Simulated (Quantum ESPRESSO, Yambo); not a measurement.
# RbCl (Fm-3m): Bethe-Salpeter spectra with Yambo, part 2 of 3

Aim: follow the lowest exciton of RbCl (Fm-3m) as the mesh is refined.

Quantum ESPRESSO 7.5 and Yambo 5.3.0; PBE and many-body steps on it, plane waves. Known limits of the many-body steps: not at the basis limit; no spin-orbit coupling in some runs; bindings not settled in the k mesh.

So far. Step 4 (Screening and self-energy, 4×4×4 mesh, 169 bands …): The gap on the mesh goes from 5.00 eV to 7.80 eV, a correction of +2.80 eV. Step 5 (Empty states on the mesh, 4×4×4 mesh, 48 bands): On this mesh the gap is 4.958 eV.

### Step 7. Excitons

Optical absorption needs the electron-hole interaction, solved here in a basis of vertical transitions on the mesh.

This step: Bethe-Salpeter equation on PBE with a scissors shift with spin-orbit coupling, plane waves, norm-conserving pseudopotentials.

The input, bse3.in:

```
optics
bss
bse
em1s
dipoles
rim_cut
RandQpts= 1000000
RandGvec= 1 RL
Chimod= "HARTREE"
BSKmod= "SEX"
BSEmod= "resonant"
BSSmod= "d"
BSENGexx= 20 Ry
BSENGBlk= 4 Ry
% BSEQptR
 1 | 1 |
%
% BSEBands
 11 | 18 |
%
% BEnRange
 0 | 10 | eV
%
% BDmRange
 0.1 | 0.1 | eV
%
BEnSteps= 101
% BLongDir
 1 | 0 | 0 |
%
% BndsRnXs
 3 | 48 |
%
NGsBlkXs= 4 Ry
% LongDrXs
 1 | 1 | 1 |
%
% KfnQP_E
 2.801 | 1.0 | 1.0 |
%
WRbsWF
FFTGvecs= 30 Ry
```

Run with:

```
$ OMP_NUM_THREADS=2 mpirun -n 4 yambo -F bse3.in -J bse3 -C bse3 > bse3.log
```

The log of the run:

```text
 Yambo, version 5.3.0

 [02] CORE Variables Setup
 =========================

  [... cell, symmetries and grids as in the set-up ...]

  [02.05] Energies & Occupations
  ==============================

  [X] === General ===
  [X] Electronic Temperature                        :  0.000000  0.000000 [eV K]
  [X] Bosonic    Temperature                        :  0.000000  0.000000 [eV K]
  [X] Finite Temperature mode                       : no
  [X] El. density                                   :  0.22475E+24 [cm-3]
  [X] Fermi Level                                   :  1.106004 [eV]

  [X] === Gaps and Widths ===
  [X] Conduction Band Min                           :  4.958438 [eV]
  [X] Valence Band Max                              :  0.000000 [eV]
  [X] Filled Bands                                  :  16
  [X] Empty Bands                                   :   17   48
  [X] Direct Gap                                    :  4.958438 [eV]
  [X] Direct Gap localized at k                     :  1
  [X] Indirect Gap                                  :  4.958438 [eV]
  [X] Indirect Gap between kpts                     :  1  1
  [X] Last valence band width                       :  0.346788 [eV]
  [X] 1st conduction band width                     :  2.742181 [eV]

 [03] Transferred momenta grid and indexing
 ==========================================

 [BZ sampling] Q-grid is User defined and/or read from the database

 IBZ Q-points                                      :   8
 BZ  Q-points                                      :   64

 K/Q-points units:
 rlu = crystal or reduced units; cc = cartesian coordinates; iku = interal k-units

 Q [1]          [rlu]:  0.000000  0.000000  0.000000
 Q [2]          [rlu]: -0.83742E-17 -0.83742E-17  0.25000
 Q [3]          [rlu]:  0.16748E-16  0.16748E-16 -0.50000
 Q [4]          [rlu]:  0.99171E-17  0.25000      0.25000
 Q [5]          [rlu]:  0.17312E-16  0.25000      0.50000
 Q [6]          [rlu]:  0.16748E-16  0.25000     -0.25000
 Q [7]          [rlu]: -0.19834E-16 -0.50000     -0.50000
 Q [8]          [rlu]:  0.250000 -0.500000 -0.250000

  [03.01] X + BSE indexes
  =======================

   [03.01.01] Sigma indexes
   ========================

 [04] Coloumb potential Random Integration (RIM)
 ===============================================

  [04.01] RIM initialization
  ==========================

  * Diagonal components only detected *

  8 x (sBL volume)        :  0.064541 [a.u.]
  sBZ random points       :  1000000
  Points outside the sBZ  :   7987327
  RL volume               :  0.516325 [a.u.]
  Integrated volume       :  0.517144 [a.u.]

  [04.02] RIM integrals
  =====================

  Gamma point sphere radius             :  0.072760 [a.u.]
  Points outside the sphere             :   799513
  [Int_sBZ(q=0) 1/q^2]*(Vol_sBZ)^(-1/3) =:  7.764325
                                 should be <:  7.795600

  Summary of Coulomb integrals for non-metallic bands |Q|[au] RIM/Bare

  Q [1] 0.100000E-4 0.995988 * Q [2] 0.218838 1.066317
  Q [4] 0.252692 1.064767 * Q [6] 0.357360 1.027506
  Q [5] 0.419042 1.020475 * Q [3] 0.437675 1.018268
  Q [7] 0.505384 1.014976 * Q [8] 0.565036 1.011850

 [05] External/Internal QP corrections
 =====================================

 [QP_apply] Action to be applied: USER defined scissor

  [05.01]  QP corrections report
  ==============================

  [K+QP] === General ===
  [K+QP] Electronic Temperature                     :  0.000000  0.000000 [eV K]
  [K+QP] Bosonic    Temperature                     :  0.000000  0.000000 [eV K]
  [K+QP] Finite Temperature mode                    : no
  [K+QP] El. density                                :  0.22475E+24 [cm-3]
  [K+QP] Fermi Level                                :  0.000000 [eV]

  [K+QP] === Gaps and Widths ===
  [K+QP] Conduction Band Min                        :  7.759438 [eV]
  [K+QP] Valence Band Max                           :  0.000000 [eV]
  [K+QP] Filled Bands                               :  16
  [K+QP] Empty Bands                                :   17   48
  [K+QP] Direct Gap                                 :  7.759438 [eV]
  [K+QP] Direct Gap localized at k                  :  1
  [K+QP] Indirect Gap                               :  7.759438 [eV]
  [K+QP] Indirect Gap between kpts                  :  1  1
  [K+QP] Last valence band width                    :  0.346788 [eV]
  [K+QP] 1st conduction band width                  :  2.742181 [eV]

  [coarse-grid] Minimum Bare Gap        [ev]:  4.958438
  [coarse-grid] Minimum Gap Correction  [ev]:  2.801000

  Eqp @ K [1]
  -23.96007 -23.96007 -12.04338 -12.04338  -8.60843  -8.60843  -7.72939  -7.72939
   -7.72939     -7.72939    -0.134055    -0.134055    -0.792799E-8 -0.636171E-8 -0.227629E-8   0.00000
    7.75944   7.75944  10.73744  10.73744  10.73744  10.73744  10.75089  10.75089
   11.71390  11.71390  11.71390  11.71390  14.84649  14.84649  19.50843  19.50843
  Eqp @ K [2]
  -23.95207 -23.95207 -12.07564 -12.07564  -8.60409  -8.60409  -7.73553  -7.73552
  -7.725931 -7.725930 -0.534144 -0.534144 -0.249813 -0.249813 -0.179882 -0.179882
[...]
Eqp @ K [3]
[...]
Eqp @ K [4]
[...]
Eqp @ K [5]
[...]
[... 2 further k-points ...]
  Eqp @ K [8]
[...]
-7.779351 -7.779351 -0.498325 -0.498325 -0.284803 -0.284803 -0.266487 -0.266487
   10.42348  10.42348  10.42701  10.42701  12.09344  12.09344  12.12253  12.12253
   14.28604  14.28604  14.52773  14.52773  14.97618  14.97618  15.42206  15.42206

 [06] Dipoles
 ============

  [06.01] Setup: observables and procedures
  =========================================

  [WARNING] [x,Vnl] slows the Dipoles computation. To neglect it rename the ns.kb_pp file

  [WARNING] [r,Vnl^pseudo] included in position and velocity dipoles.

  [WARNING] In case H contains other non local terms, these are neglected

 [07] Static Dielectric Matrix
 =============================

 [WR./bse3//ndb.em1s]------------------------------------------------------------
  Brillouin Zone Q/K grids (IBZ/BZ)                :    8   64    8   64
  RL vectors                                       :  1411 [WF]
  Coulomb cutoff potential                         : none
  Electronic Temperature                           :  0.000000 [K]
  Bosonic    Temperature                           :  0.000000 [K]
  Static diel. fun.  energies                      : Perdew, Burke & Ernzerhof(X)+Perdew, Burke & Ernzerhof(C)
  wavefunctions                                    : Perdew, Burke & Ernzerhof(X)+Perdew, Burke & Ernzerhof(C)
  Global Gauge                                     : length
  X matrix size                                    :   65
  X band range                                     :    3   48
  X e/h energy range                               : -1.000000 -1.000000 [eV]
  X Time ordering                                  : T
  X Hxc Kernel                                     : HARTREE
  X Drude frequency                                :  0.000000  0.000000
  X poles                                          :  100.0000 [o/o]
  RL vectors in the sum                            :  1411
  [r,Vnl] included                                 : yes
  Field direction                                  :  0.577350E-5  0.577350E-5  0.577350E-5
  BZ energy Double Grid                            : no
  BZ energy DbGd points                            : 0
  BZ Q point size factor                           : -1.000000
  X Optical Averaged directions                    : none

 [08] Bethe Salpeter Equation driver
 ===================================

  [08.01] Bethe Salpeter Equation @q1
  ===================================

   [08.01.01] Transition pre-analysis @q1
   ======================================

   [08.01.02] Transition Groups build-up @q1
   =========================================

   [BSK] Transition groups (total):  16
   [BSK] Size (resonant):   768
   [BSK]         (total):   768
   [BSK] N. of matrices :  1

   [08.01.03] Loading Dipoles @q1
   ==============================

   [08.01.04] Independent Particles properties @q1
   ===============================================

   ==========================================================

   [BSE] Exchange components :   749
   [BSE] Correlation components :   65  283

    [08.01.05.01] Screened interaction header I/O
    =============================================

    [08.01.05.02] Main kernel loop
    ==============================

    [08.01.05.03] Wave-Function Phases
    ==================================

    [BSE] WF phases found       :  18.48958 [o/o]

   [08.01.06] BSE solver(s) @q1
   ============================

   [08.01.07] Diago Solver @q1
   ===========================

 [11] Game Over & Game summary
```

Numbers from this step:

| Property | Result |
| --- | --- |
| transitions in the window | 768 |
| direct gap of the transition levels | 7.759 eV |
| lowest state | 6.585 eV |
| first strong exciton (over a fiftieth of the strongest listed) | 6.610 eV |
| binding of the lowest state below the direct gap | 1.174 eV |
| Coulomb term of one mesh cell | 1.134 eV |

The binding is 1.0 times the screened Coulomb term of one mesh cell (1.13 eV), so it is not shown settled.

The lowest state lies at 6.585 eV, 1.174 eV under the direct gap.

Lines within 3 meV are set at the lowest of them, and the highest group, which the list may cut short, is left out. Lines of the exciton spectrum (strongest = 100):

| position (eV) | lines merged | strength, relative |
| --- | --- | --- |
| 6.585 | 5 | 0.0 |
| 6.610 | 3 | 99 |
| 6.714 | 1 | 0.0 |
| 6.732 | 3 | 94 |
| 7.569 | 5 | 0.0 |
| 7.602 | 3 | 100 |
| 7.674 | 1 | 0.0 |

The ε₂ has structure finer than the step of the table below, so its rows give means over 0.25 eV, whole bins alone (the curve runs from 0 to 10 eV). Peaks (eV: height): BSE 6.700: 2.09, 7.700: 3.50, 8.900: 1.93; no electron-hole interaction 7.800: 0.517, 9.200: 3.50.

Field along x; broadening 0.1 eV; transition window only. Limits: finite bands, cutoff and mesh; exciton not shown settled in the k mesh. Table of ε₂ by photon energy; means over each step:

| photon energy (eV) | BSE | no electron-hole interaction |
| --- | --- | --- |
| 0.25 | 0.00207 | 0.00130 |
| 0.50 | 0.00222 | 0.00138 |
| 0.75 | 0.00239 | 0.00146 |
| 1.00 | 0.00258 | 0.00154 |
| 1.25 | 0.00278 | 0.00164 |
| 1.50 | 0.00302 | 0.00174 |
| 1.75 | 0.00329 | 0.00185 |
| 2.00 | 0.00359 | 0.00198 |
| 2.25 | 0.00395 | 0.00212 |
| 2.50 | 0.00435 | 0.00227 |
| 2.75 | 0.00483 | 0.00244 |
| 3.00 | 0.00539 | 0.00264 |
| 3.25 | 0.00606 | 0.00285 |
| 3.50 | 0.00687 | 0.00310 |
| 3.75 | 0.00786 | 0.00338 |
| 4.00 | 0.00910 | 0.00370 |
| 4.25 | 0.0107 | 0.00407 |
| 4.50 | 0.0127 | 0.00450 |
| 4.75 | 0.0155 | 0.00500 |
| 5.00 | 0.0194 | 0.00560 |
| 5.25 | 0.0251 | 0.00633 |
| 5.50 | 0.0343 | 0.00722 |
| 5.75 | 0.0509 | 0.00833 |
| 6.00 | 0.0883 | 0.00975 |
| 6.25 | 0.215 | 0.0116 |
| 6.50 | 1.07 | 0.0143 |
| 6.75 | 1.57 | 0.0183 |
| 7.00 | 0.450 | 0.0254 |
| 7.25 | 0.387 | 0.0414 |
| 7.50 | 1.57 | 0.117 |
| 7.75 | 2.51 | 0.403 |
| 8.00 | 1.24 | 0.237 |
| 8.25 | 0.568 | 0.101 |
| 8.50 | 0.437 | 0.125 |
| 8.75 | 0.972 | 0.267 |
| 9.00 | 1.30 | 1.20 |
| 9.25 | 0.608 | 2.73 |
| 9.50 | 0.509 | 0.964 |
| 9.75 | 0.222 | 0.543 |

### Step 8. Empty states on the mesh, 6×6×6 mesh, 48 bands

This step: Quantum ESPRESSO 7.5; DFT, PBE with spin-orbit coupling, plane waves, norm-conserving pseudopotentials.

The input, pw.in:

```
&control
  calculation = 'nscf'
  prefix = 'x'
  outdir = 'o'
  pseudo_dir = 'pseudo'
/
&system
  ibrav = 0
  nat = 2
  ntyp = 2
  ecutwfc = 50.0
  nbnd = 48
  force_symmorphic = .true.
  noncolin = .true.
  lspinorb = .true.
/
&electrons
  conv_thr = 1e-9
  electron_maxstep = 80
  diago_full_acc = .true.
  diago_thr_init = 5e-6
/
ATOMIC_SPECIES
  Rb 85.468 Rb.upf
  Cl 35.45 Cl.upf
CELL_PARAMETERS angstrom
  0.0000000000 3.2895000000 3.2895000000
  3.2895000000 0.0000000000 3.2895000000
  3.2895000000 3.2895000000 -0.0000000000
ATOMIC_POSITIONS crystal
  Rb 0.0000000000 0.0000000000 0.0000000000
  Cl 0.5000000000 0.5000000000 0.5000000000
K_POINTS automatic
  6 6 6 0 0 0
```

Run with:

```
$ OMP_NUM_THREADS=1 mpirun -n 8 pw.x -nk 4 -in pw.in > pw.out
```

The log of the run:

```text
[banner, memory and clock lines left out]
Program PWSCF v.7.5 starts

     Atomic positions and unit cell read from directory:
     o/x.save/

     Message from routine setup:
     using ibrav=0 with symmetry is DISCOURAGED, use correct ibrav instead

     bravais-lattice index     =            0
     lattice parameter (alat)  =       8.7911  a.u.
     unit-cell volume          =     480.4147 (a.u.)^3
     number of atoms/cell      =            2
     number of atomic types    =            2
     number of electrons       =        16.00
[...]
6.0644   6.0644   9.0424   9.0424   9.0424   9.0424   9.0559   9.0559
[...]
k = 0.1179 0.1179-0.1179 (  2836 PWs)   bands (ev):

[...]
k = 0.2357 0.2357-0.2357 (  2872 PWs)   bands (ev):

[...]
14.6651  14.6651  16.2036  16.2036  16.3166  16.3166  16.3519  16.3519
    17.2164  17.2164  20.9071  20.9071  21.3109  21.3109  21.3337  21.3337

          k =-0.3536-0.3536 0.3536 (  2884 PWs)   bands (ev):

     [... further k-points ...]

     highest occupied, lowest unoccupied level (ev):     1.1060    6.0644

     XML data file, pseudopotentials, collected wavefunctions
```

Wall time 8.5 s (8 MPI ranks); peak memory 0.53 GiB; 66 s of CPU time.

This step gave:

```
gap                                                           : 4.958 eV
k of the valence top                                          : 0, 0, 0
k of the conduction bottom                                    : 0, 0, 0
least direct gap                                              : 4.958 eV
k points computed                                             : 16
lowest point of the top converged band, above the valence top : 18.93 eV
```

On this mesh the gap is 4.958 eV.

### Step 9. Conversion and set-up

This step: Yambo 5.3.0; conversion and set-up on PBE with spin-orbit coupling, plane waves, norm-conserving pseudopotentials.

Run with:

```
$ (cd o/x.save; p2y > p2y.log; mv SAVE ../..); yambo > setup.log
```

The log of the run:

```text
 Yambo, version 5.3.0

 [02] CORE Variables Setup
 =========================

  [02.01] Unit cells
  ==================

  Cell kind             :  FCC
  Atoms in the cell     :  Rb  Cl
  number of Rb atoms    :  1
  number of Cl atoms    :  1

  List of atomic masses
  Mass of Rb    :  85.46800
  Mass of Cl    :  35.45000

  List of atomic coordinates    : [cc]
  Rb1       :  0.000000  0.000000  0.000000  order 1
  Cl1       :  6.216254  6.216254  6.216254  order 2

  Alat factors          :  6.216254  6.216254  6.216254 [a.u.]
  Direct lattice volume :  480.4147 [a.u.]
[...]
Q [ 1]         [rlu]:  0.000000  0.000000  0.000000
 Q [ 2]         [rlu]: -0.12525E-17 -0.12525E-17  0.16667
 Q [ 3]         [rlu]: -0.25050E-17 -0.25050E-17  0.33333
[...]
Q [ 8]         [rlu]:  0.16748E-16  0.16667     -0.33333
 Q [ 9]         [rlu]:  0.25050E-17  0.16667     -0.16667
 Q [10]         [rlu]:  0.13223E-16  0.33333      0.33333
     [... 4 further rows ...]
 Q [15]         [rlu]:  0.166667  0.333333 -0.333333
 Q [16]         [rlu]:  0.166667 -0.500000 -0.333333

  [03.01] X indexes
  =================

   [03.01.01] Sigma indexes
   ========================

 [06] Game Over & Game summary
```

(Continued in part 3 of 3.)

[Paths, hosts, dates, memory and timing lines, banners, echoed tables and standing remarks are left out of the program output.]

[Logs are printed without paths, hosts, clocks, repeated set-up lines and the standing remarks that a program may print on its own settings, such as how far it seeks lower states.]

[Runs of the session that timed out or met a known fault of the program may be left out.]

[Hosts, paths, dates, database ids (printed as entryN), source tags and the programs' standing remarks are cut or masked in the printed files.]
